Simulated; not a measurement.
# BePd (Pm-3m): vibrational entropy S against temperature, fitted and tested on a withheld row

System: BePd (Pm-3m), 1 Be and 1 Pd in the cell. Cell as run: a = 2.797, b = 2.797, c = 2.797 Å, angles 90.0, 90.0, 90.0°, 2 atoms. From the study “BePd (Pm-3m): phonons and vibrational spectra”.

Method: DFT PBEsol, scalar-relativistic, plane waves, PAW; PAW set soft_1. Settings shared by all rows: cutoff 420 eV, 16×16×16 k-mesh, 4×4×4 q-mesh, Methfessel-Paxton occupations, smearing width 0.2 eV, PAW set soft 1. The program's warnings: eigensolver not converged. A phonon run warned that its eigensolver left some bands unconverged in a pass. These are harmonic frequencies at zero temperature: anharmonic shifts, linewidths and thermal expansion are left out.

Harmonic thermodynamic functions per atom, from the density of states. Interpolated from a 4×4×4 q mesh.

Results; the value marked ? is withheld:

```csv
temperature (K),vibrational entropy S (J/mol-atom/K)
0,0.00
50,1.48
100,6.20
200,15.93
300,23.91
400,?
500,35.40
600,39.72
700,43.43
800,46.67
900,49.54
1000,52.12
```

Q: What vibrational entropy S should the row at temperature = 400 K hold? Fit a suitable law to the other rows.

**Law.** At high temperature the harmonic entropy is S = 3R [ln(T/θ₀) + 1] + b/T², with kθ₀ the geometric mean of ħω, so S − 3R ln T is a straight line in 1/T² (3R = 24.943 J/(mol K), T in K). Only rows from 300 K up are used. In symbols, S − 3R ln T = c0 + c1 (10⁴/T²), with vibrational entropy S in J/mol-atom/K.

**Fit.** Least squares on 7 rows: the means are 0.0338953 for 10⁴/T² and -119.74 for S − 3R ln T; the sums about the means are Sxx = 0.00758787 and Sxy = 0.136068. So c1 = Sxy/Sxx = 17.9323 and c0 = -119.74 − c1 × 0.0338953 = -120.347.

```csv
temperature (K),10⁴/T²,S − 3R ln T,computed,fit,computed − fit
300,0.11111,-118.3617,23.91,23.917,-0.007
500,0.04,-119.6135,35.40,35.384,0.016
600,0.027778,-119.8412,39.72,39.712,0.008
700,0.020408,-119.9762,43.43,43.425,0.005
800,0.015625,-120.0669,46.67,46.670,0.000
900,0.012346,-120.1349,49.54,49.549,-0.009
1000,0.01,-120.1829,52.12,52.135,-0.015
```

The intercept is 3R (1 − ln θ₀), so θ₀ = exp(1 − c0/3R) = 339 K, or 235 cm⁻¹.

**Prediction.** At temperature = 400 K, 10⁴/T² = 0.0625, the fit gives S − 3R ln T = -119.2262, so the law predicts 30.221 J/mol-atom/K. The computed value is 30.25 J/mol-atom/K, 0.029 above the prediction (0.1 % of it). The row lies between fitted rows, so this is an interpolation.

The run (DFPT phonons, PBEsol, BePd, 2 atoms, k-mesh 16×16×16, cutoff 420 eV, q-mesh 4×4×4) took 3.2 min on 4 threads of Intel Xeon Platinum 8375C at 2.90GHz (Ice Lake), shared host.

[Logs are printed without paths, hosts, clocks, repeated set-up lines and the standing remarks that a program may print on its own settings, such as how far it seeks lower states.]

[Hosts, paths, dates, database ids (printed as entryN), source tags and the programs' standing remarks are cut or masked in the printed files.]
